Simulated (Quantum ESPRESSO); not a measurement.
# CsPbBr3 (Pm-3m): what a setting does to the phonons, part 3 of 7

Which settings are enough for the phonons of CsPbBr3 (Pm-3m)?

Quantum ESPRESSO 7.5; DFT LDA, scalar-relativistic, plane waves, PseudoDojo norm-conserving pseudopotentials.

So far. Step 6 (Modes with the sum rule): The rule moves no optical mode by more than 0.1 cm⁻¹. Step 7 (The LO-TO splitting (1 0 0)): The field moves 3 modes; the highest of them now lies at 173 cm⁻¹, where the highest that moved away lay at 114. The relaxed cell has a = 5.781 Å (conventional setting).

## Step 8: Ground state, cutoff 20 Ry

Energy, stress and frequencies converge at unlike rates, so the cutoff is scanned on the frequencies themselves.

Contents of scf.in:

```
&CONTROL
  calculation = 'scf'
  prefix      = 'x'
  outdir      = './tmp'
  pseudo_dir  = './pseudo'
  tprnfor     = .true.
  tstress     = .true.
/
&SYSTEM
  ibrav       = 0
  nat         = 5
  ntyp        = 3
  ecutwfc     = 20.0
  occupations = 'fixed'
  nbnd        = 24
/
&ELECTRONS
  conv_thr         = 1.0d-12
  mixing_beta      = 0.7
  electron_maxstep = 100
/
ATOMIC_SPECIES
 Cs    132.9055  Cs.upf
 Pb    207.2000  Pb.upf
 Br     79.9040  Br.upf
CELL_PARAMETERS angstrom
     5.780848966    0.000000000    0.000000000
     0.000000000    5.780848966    0.000000000
     0.000000000    0.000000000    5.780848966
ATOMIC_POSITIONS crystal
 Cs     0.000000000   0.000000000   0.000000000
 Pb     0.500000000   0.500000000   0.500000000
 Br     0.000000000   0.500000000   0.500000000
 Br     0.500000000   0.000000000   0.500000000
 Br     0.500000000   0.500000000   0.000000000
K_POINTS automatic
 4 4 4 0 0 0
```

Launch:

```console
OMP_NUM_THREADS=1 mpirun -n 4 pw.x -nk 4 -in scf.in > scf.out
```

Output:

```text
[banners, grids, parts of the stress and lines that vanish by symmetry left out]
[banner, memory and clock lines left out]
Program PWSCF v.7.5

[...]
kinetic-energy cutoff     =      20.0000  Ry
     charge density cutoff     =      80.0000  Ry
     scf convergence threshold =      1.0E-12
[...]
Exchange-correlation= SLA  PW   NOGX NOGC
                           (   1   4   0   0   0   0   0)
[...]
48 Sym. Ops., with inversion, found
[...]
number of k points=    10
[...]
End of self-consistent calculation
[...]
highest occupied, lowest unoccupied level (ev):     3.8121    5.2796
!    total energy              =    -278.52742161 Ry
[...]
convergence has been achieved in  10 iterations
[...]
atom    1 type  1   force =     0.00000000    0.00000000    0.00000000
     atom    2 type  2   force =     0.00000000    0.00000000    0.00000000
     atom    3 type  3   force =     0.00000000    0.00000000    0.00000000
     atom    4 type  3   force =     0.00000000    0.00000000    0.00000000
     atom    5 type  3   force =     0.00000000    0.00000000    0.00000000
     Total force =     0.000000     Total SCF correction =     0.000000
[...]
total   stress  (Ry/bohr**3)                   (kbar)     P=    -1131.01
[...]
XML data file, charge density, pseudopotentials, collected wavefunctions
```

Wall time 2.6 s (4 MPI ranks of Arm Neoverse V2, shared host); 9.9 s of CPU time.

## Step 9: Zone-centre response, cutoff 20 Ry

It starts from a fresh copy of the ground state of step 8.

Contents of ph.in:

```
phonons
&INPUTPH
  prefix = 'x'
  outdir = './tmp'
  fildyn = 's.dyn'
  tr2_ph = 1.0d-18
  epsil  = .true.
/
0.000000000000 0.000000000000 0.000000000000
```

Launch:

```console
OMP_NUM_THREADS=1 mpirun -n 4 ph.x -nk 4 -in ph.in > ph.out
```

Output:

```text
[banners, grids, parts of the stress and lines that vanish by symmetry left out]
[banner, memory and clock lines left out]
Program PHONON v.7.5

[...]
Exchange-correlation= PW
                           (   1   4   0   0   0   0   0)
[...]
kinetic-energy cut-off    =      20.0000  Ry
     charge density cut-off    =      80.0000  Ry
     convergence threshold     =      1.0E-18
[...]
Exchange-correlation= PW
                           (   1   4   0   0   0   0   0)
[...]
q = (   0.0000000   0.0000000   0.0000000 )
     49 Sym.Ops. (with q -> -q+G )
     G cutoff =  241.8306  (  15659 G-vectors)     FFT grid: ( 32, 32, 32)
     number of k points=    10
[...]
Mode symmetry, O_h (m-3m)  point group:
[...]
Dielectric constant
[...]
End of electric fields calculation
          Dielectric constant in cartesian axis
          (       7.050909269       0.000000000       0.000000000 )
[...]
freq (    2) =      -0.430370 [THz] =     -14.355614 [cm-1]
     freq (    3) =      -0.430370 [THz] =     -14.355614 [cm-1]
     freq (    4) =      -0.382532 [THz] =     -12.759908 [cm-1]
     freq (    5) =      -0.382532 [THz] =     -12.759908 [cm-1]
     freq (    6) =      -0.382532 [THz] =     -12.759908 [cm-1]
     freq (    7) =       0.047235 [THz] =       1.575601 [cm-1]
     freq (    8) =       0.047235 [THz] =       1.575601 [cm-1]
     freq (    9) =       0.047235 [THz] =       1.575601 [cm-1]
     freq (   10) =       1.401308 [THz] =      46.742602 [cm-1]
     freq (   11) =       1.401308 [THz] =      46.742602 [cm-1]
     freq (   12) =       1.401308 [THz] =      46.742602 [cm-1]
     freq (   13) =       3.256282 [THz] =     108.617892 [cm-1]
     freq (   14) =       3.256282 [THz] =     108.617892 [cm-1]
     freq (   15) =       3.256282 [THz] =     108.617892 [cm-1]
[...]
Mode symmetry, O_h (m-3m)  point group:
     freq (   1-   3) =        -14.4  [cm-1]   --> T_2u G_25  G_5-
     freq (   4-   6) =        -12.8  [cm-1]   --> T_1u G_15  G_4- I
     freq (   7-   9) =          1.6  [cm-1]   --> T_1u G_15  G_4- I
     freq (  10-  12) =         46.7  [cm-1]   --> T_1u G_15  G_4- I
     freq (  13-  15) =        108.6  [cm-1]   --> T_1u G_15  G_4- I
```

It took 76 s on 4 MPI ranks.

## Step 10: Ground state, cutoff 28 Ry

Edit scf.in of step 8 so:

```diff
@@ -12,3 +12,3 @@
   ntyp        = 3
-  ecutwfc     = 20.0
+  ecutwfc     = 28.0
   occupations = 'fixed'
```

Launch:

```console
OMP_NUM_THREADS=1 mpirun -n 4 pw.x -nk 4 -in scf.in > scf.out
```

Output:

```text
[banners, grids, parts of the stress and lines that vanish by symmetry left out]
[banner, memory and clock lines left out]
Program PWSCF v.7.5

[...]
kinetic-energy cutoff     =      28.0000  Ry
     charge density cutoff     =     112.0000  Ry
     scf convergence threshold =      1.0E-12
[...]
Exchange-correlation= SLA  PW   NOGX NOGC
                           (   1   4   0   0   0   0   0)
[...]
48 Sym. Ops., with inversion, found
[...]
number of k points=    10
[...]
End of self-consistent calculation
[...]
highest occupied, lowest unoccupied level (ev):     4.1585    5.3858
!    total energy              =    -281.80643992 Ry
[...]
convergence has been achieved in  12 iterations
[...]
atom    1 type  1   force =     0.00000000    0.00000000    0.00000000
     atom    2 type  2   force =     0.00000000    0.00000000    0.00000000
     atom    3 type  3   force =     0.00000000    0.00000000    0.00000000
     atom    4 type  3   force =     0.00000000    0.00000000    0.00000000
     atom    5 type  3   force =     0.00000000    0.00000000    0.00000000
     Total force =     0.000000     Total SCF correction =     0.000000
[...]
total   stress  (Ry/bohr**3)                   (kbar)     P=     -372.95
[...]
XML data file, charge density, pseudopotentials, collected wavefunctions
```

Elapsed: 5.4 s, on 4 MPI ranks; 21 s of CPU time.

## Step 11: Zone-centre response, cutoff 28 Ry

It starts from a fresh copy of the ground state of step 10.

ph.in is that of step 9.

Launch:

```console
OMP_NUM_THREADS=1 mpirun -n 4 ph.x -nk 4 -in ph.in > ph.out
```

Output:

```text
[banners, grids, parts of the stress and lines that vanish by symmetry left out]
[banner, memory and clock lines left out]
Program PHONON v.7.5

[...]
Exchange-correlation= PW
                           (   1   4   0   0   0   0   0)
[...]
kinetic-energy cut-off    =      28.0000  Ry
     charge density cut-off    =     112.0000  Ry
     convergence threshold     =      1.0E-18
[...]
Exchange-correlation= PW
                           (   1   4   0   0   0   0   0)
[...]
q = (   0.0000000   0.0000000   0.0000000 )
     49 Sym.Ops. (with q -> -q+G )
     G cutoff =  338.5628  (  26001 G-vectors)     FFT grid: ( 40, 40, 40)
     number of k points=    10
[...]
Mode symmetry, O_h (m-3m)  point group:
[...]
Dielectric constant
[...]
End of electric fields calculation
          Dielectric constant in cartesian axis
          (       7.588462036       0.000000000       0.000000000 )
[...]
freq (    2) =      -0.779528 [THz] =     -26.002248 [cm-1]
     freq (    3) =      -0.779528 [THz] =     -26.002248 [cm-1]
     freq (    4) =      -0.567013 [THz] =     -18.913515 [cm-1]
     freq (    5) =      -0.567013 [THz] =     -18.913515 [cm-1]
     freq (    6) =      -0.567013 [THz] =     -18.913515 [cm-1]
     freq (    7) =       0.007788 [THz] =       0.259790 [cm-1]
     freq (    8) =       0.007788 [THz] =       0.259790 [cm-1]
     freq (    9) =       0.007788 [THz] =       0.259790 [cm-1]
     freq (   10) =       0.605643 [THz] =      20.202061 [cm-1]
     freq (   11) =       0.605643 [THz] =      20.202061 [cm-1]
     freq (   12) =       0.605643 [THz] =      20.202061 [cm-1]
     freq (   13) =       3.274596 [THz] =     109.228751 [cm-1]
     freq (   14) =       3.274596 [THz] =     109.228751 [cm-1]
     freq (   15) =       3.274596 [THz] =     109.228751 [cm-1]
[...]
Mode symmetry, O_h (m-3m)  point group:
     freq (   1-   3) =        -26.0  [cm-1]   --> T_1u G_15  G_4- I
     freq (   4-   6) =        -18.9  [cm-1]   --> T_2u G_25  G_5-
     freq (   7-   9) =          0.3  [cm-1]   --> T_1u G_15  G_4- I
     freq (  10-  12) =         20.2  [cm-1]   --> T_1u G_15  G_4- I
     freq (  13-  15) =        109.2  [cm-1]   --> T_1u G_15  G_4- I
```

The job ended after 3.1 min (4 MPI ranks; 12 min of CPU time).

## Step 12: Ground state, cutoff 36 Ry

Edit scf.in of step 10 so:

```diff
@@ -12,3 +12,3 @@
   ntyp        = 3
-  ecutwfc     = 28.0
+  ecutwfc     = 36.0
   occupations = 'fixed'
```

Launch:

```console
OMP_NUM_THREADS=1 mpirun -n 4 pw.x -nk 4 -in scf.in > scf.out
```

Output:

```text
[banners, grids, parts of the stress and lines that vanish by symmetry left out]
[banner, memory and clock lines left out]
Program PWSCF v.7.5

[...]
kinetic-energy cutoff     =      36.0000  Ry
     charge density cutoff     =     144.0000  Ry
     scf convergence threshold =      1.0E-12
[...]
Exchange-correlation= SLA  PW   NOGX NOGC
                           (   1   4   0   0   0   0   0)
[...]
48 Sym. Ops., with inversion, found
[...]
number of k points=    10
[...]
End of self-consistent calculation
[...]
highest occupied, lowest unoccupied level (ev):     4.2107    5.4036
!    total energy              =    -282.46290677 Ry
[...]
convergence has been achieved in  10 iterations
[...]
atom    1 type  1   force =     0.00000000    0.00000000    0.00000000
     atom    2 type  2   force =     0.00000000    0.00000000    0.00000000
     atom    3 type  3   force =     0.00000000    0.00000000    0.00000000
     atom    4 type  3   force =     0.00000000    0.00000000    0.00000000
     atom    5 type  3   force =     0.00000000    0.00000000    0.00000000
     Total force =     0.000000     Total SCF correction =     0.000000
[...]
total   stress  (Ry/bohr**3)                   (kbar)     P=      -70.83
[...]
XML data file, charge density, pseudopotentials, collected wavefunctions
```

Wall time 7.9 s (4 MPI ranks); 31 s of CPU time.

## Step 13: Zone-centre response, cutoff 36 Ry

It starts from a fresh copy of the ground state of step 12.

ph.in is that of step 11.

Launch:

```console
OMP_NUM_THREADS=1 mpirun -n 4 ph.x -nk 4 -in ph.in > ph.out
```

Output:

```text
[banners, grids, parts of the stress and lines that vanish by symmetry left out]
[banner, memory and clock lines left out]
Program PHONON v.7.5

[...]
Exchange-correlation= PW
                           (   1   4   0   0   0   0   0)
[...]
kinetic-energy cut-off    =      36.0000  Ry
     charge density cut-off    =     144.0000  Ry
     convergence threshold     =      1.0E-18
[...]
Exchange-correlation= PW
                           (   1   4   0   0   0   0   0)
[...]
q = (   0.0000000   0.0000000   0.0000000 )
     49 Sym.Ops. (with q -> -q+G )
     G cutoff =  435.2951  (  38089 G-vectors)     FFT grid: ( 45, 45, 45)
     number of k points=    10
[...]
Mode symmetry, O_h (m-3m)  point group:
[...]
Dielectric constant
[...]
End of electric fields calculation
          Dielectric constant in cartesian axis
          (       7.688542751       0.000000000       0.000000000 )
          (       0.000000000       7.688542751       0.000000000 )
          (       0.000000000       0.000000000       7.688542751 )
          Effective charges (d Force / dE) in cartesian axis without acoustic sum rule applied (asr)
           atom    1  Cs    Mean Z*:        1.31495
      Ex  (        1.31495        0.00000        0.00000 )
      Ey  (        0.00000        1.31495        0.00000 )
      Ez  (        0.00000        0.00000        1.31495 )
           atom    2  Pb    Mean Z*:        4.42616
      Ex  (        4.42616        0.00000        0.00000 )
      Ey  (        0.00000        4.42616        0.00000 )
      Ez  (        0.00000        0.00000        4.42616 )
           atom    3  Br    Mean Z*:       -2.23126
      Ex  (       -5.87900        0.00000        0.00000 )
      Ey  (        0.00000       -0.40739        0.00000 )
      Ez  (        0.00000        0.00000       -0.40739 )
           atom    4  Br    Mean Z*:       -2.23126
      Ex  (       -0.40739        0.00000        0.00000 )
      Ey  (        0.00000       -5.87900        0.00000 )
      Ez  (        0.00000        0.00000       -0.40739 )
           atom    5  Br    Mean Z*:       -2.23126
      Ex  (       -0.40739        0.00000        0.00000 )
      Ey  (        0.00000       -0.40739        0.00000 )
      Ez  (        0.00000        0.00000       -5.87900 )
          Effective charges Sum: Mean:       -0.95267
[...]
Effective charges (d Force / dE) in cartesian axis with asr applied:
           atom    1  Cs    Mean Z*:        1.50549
[...]
atom    2  Pb    Mean Z*:        4.61670
[...]
atom    3  Br    Mean Z*:       -2.04073
[...]
atom    4  Br    Mean Z*:       -2.04073
[...]
atom    5  Br    Mean Z*:       -2.04073
[...]
Representation #   1 modes #   1   2   3
[...]
End of self-consistent calculation
     Convergence has been achieved
     Representation #   2 modes #   4   5   6
[...]
End of self-consistent calculation
     Convergence has been achieved
     Representation #   3 modes #   7   8   9
[...]
End of self-consistent calculation
     Convergence has been achieved
     Representation #   4 modes #  10  11  12
[...]
End of self-consistent calculation
     Convergence has been achieved
     Representation #   5 modes #  13  14  15
[...]
[... iterations left out ...]
      iter #   4   av.it.:  12.3
      thresh= 6.771E-07 alpha_mix =  0.700 |ddv_scf|^2 =  3.141E-13
```

Wall time 6 min (4 MPI ranks).

The run was cut off at its time limit.

## Step 14: Self-consistent run for the response, cutoff 45 Ry

Edit scf.in of step 12 so:

```diff
@@ -12,3 +12,3 @@
   ntyp        = 3
-  ecutwfc     = 36.0
+  ecutwfc     = 45.0
   occupations = 'fixed'
```

Launch:

```console
OMP_NUM_THREADS=1 mpirun -n 4 pw.x -nk 4 -in scf.in > scf.out
```

Output:

```text
[banners, grids, parts of the stress and lines that vanish by symmetry left out]
[banner, memory and clock lines left out]
Program PWSCF v.7.5

[...]
kinetic-energy cutoff     =      45.0000  Ry
     charge density cutoff     =     180.0000  Ry
     scf convergence threshold =      1.0E-12
[...]
Exchange-correlation= SLA  PW   NOGX NOGC
                           (   1   4   0   0   0   0   0)
[...]
48 Sym. Ops., with inversion, found
[...]
number of k points=    10
[...]
End of self-consistent calculation
[...]
highest occupied, lowest unoccupied level (ev):     4.2160    5.4056
!    total energy              =    -282.54417692 Ry
[...]
convergence has been achieved in  11 iterations
[...]
atom    1 type  1   force =     0.00000000    0.00000000    0.00000000
     atom    2 type  2   force =     0.00000000    0.00000000    0.00000000
     atom    3 type  3   force =     0.00000000    0.00000000    0.00000000
     atom    4 type  3   force =     0.00000000    0.00000000    0.00000000
     atom    5 type  3   force =     0.00000000    0.00000000    0.00000000
     Total force =     0.000000     Total SCF correction =     0.000000
[...]
total   stress  (Ry/bohr**3)                   (kbar)     P=       -4.45
[...]
XML data file, charge density, pseudopotentials, collected wavefunctions
```

Wall time 12 s (4 MPI ranks); 47 s of CPU time.

## Step 15: Zone-centre response, cutoff 45 Ry

It starts from a fresh copy of the ground state of step 14.

ph.in is that of step 13.

Launch:

```console
OMP_NUM_THREADS=1 mpirun -n 4 ph.x -nk 4 -in ph.in > ph.out
```

Output:

```text
[banners, grids, parts of the stress and lines that vanish by symmetry left out]
[banner, memory and clock lines left out]
Program PHONON v.7.5

[...]
Exchange-correlation= PW
                           (   1   4   0   0   0   0   0)
[...]
kinetic-energy cut-off    =      45.0000  Ry
     charge density cut-off    =     180.0000  Ry
     convergence threshold     =      1.0E-18
[...]
Exchange-correlation= PW
                           (   1   4   0   0   0   0   0)
[...]
q = (   0.0000000   0.0000000   0.0000000 )
     49 Sym.Ops. (with q -> -q+G )
     G cutoff =  544.1188  (  52971 G-vectors)     FFT grid: ( 48, 48, 48)
     number of k points=    10
[...]
Mode symmetry, O_h (m-3m)  point group:
[...]
Dielectric constant
[...]
End of electric fields calculation
          Dielectric constant in cartesian axis
          (       7.696610308       0.000000000       0.000000000 )
          (       0.000000000       7.696610308       0.000000000 )
          (       0.000000000       0.000000000       7.696610308 )
          Effective charges (d Force / dE) in cartesian axis without acoustic sum rule applied (asr)
           atom    1  Cs    Mean Z*:        1.31496
      Ex  (        1.31496        0.00000        0.00000 )
      Ey  (        0.00000        1.31496        0.00000 )
      Ez  (        0.00000        0.00000        1.31496 )
           atom    2  Pb    Mean Z*:        4.35664
      Ex  (        4.35664        0.00000        0.00000 )
      Ey  (        0.00000        4.35664        0.00000 )
      Ez  (        0.00000        0.00000        4.35664 )
           atom    3  Br    Mean Z*:       -2.22806
      Ex  (       -5.87613        0.00000        0.00000 )
      Ey  (        0.00000       -0.40403        0.00000 )
      Ez  (        0.00000        0.00000       -0.40403 )
           atom    4  Br    Mean Z*:       -2.22806
      Ex  (       -0.40403        0.00000        0.00000 )
      Ey  (        0.00000       -5.87613        0.00000 )
      Ez  (        0.00000        0.00000       -0.40403 )
           atom    5  Br    Mean Z*:       -2.22806
      Ex  (       -0.40403        0.00000        0.00000 )
      Ey  (        0.00000       -0.40403        0.00000 )
      Ez  (        0.00000        0.00000       -5.87613 )
          Effective charges Sum: Mean:       -1.01259
[...]
Effective charges (d Force / dE) in cartesian axis with asr applied:
           atom    1  Cs    Mean Z*:        1.51748
[...]
atom    2  Pb    Mean Z*:        4.55916
[...]
atom    3  Br    Mean Z*:       -2.02555
[...]
atom    4  Br    Mean Z*:       -2.02555
[...]
atom    5  Br    Mean Z*:       -2.02555
[...]
Representation #   1 modes #   1   2   3
[...]
End of self-consistent calculation
     Convergence has been achieved
     Representation #   2 modes #   4   5   6
[...]
End of self-consistent calculation
     Convergence has been achieved
     Representation #   3 modes #   7   8   9
[...]
End of self-consistent calculation
     Convergence has been achieved
     Representation #   4 modes #  10  11  12
[...]
End of self-consistent calculation
     Convergence has been achieved
     Representation #   5 modes #  13  14  15
[...]
[... iterations left out ...]
      iter #   6   av.it.:  13.8
      thresh= 2.157E-09 alpha_mix =  0.700 |ddv_scf|^2 =  8.375E-18
```

It took 7.5 min on 4 MPI ranks.

The run was cut off at its time limit.

[end of part 3 of 7]

[Host names and launcher messages were left out of these logs when they were recorded.]

[Logs are printed without paths, hosts, clocks, repeated set-up lines and the standing remarks that a program may print on its own settings, such as how far it seeks lower states.]

[Hosts, paths, dates, database ids (printed as entryN), source tags and the programs' standing remarks are cut or masked in the printed files.]
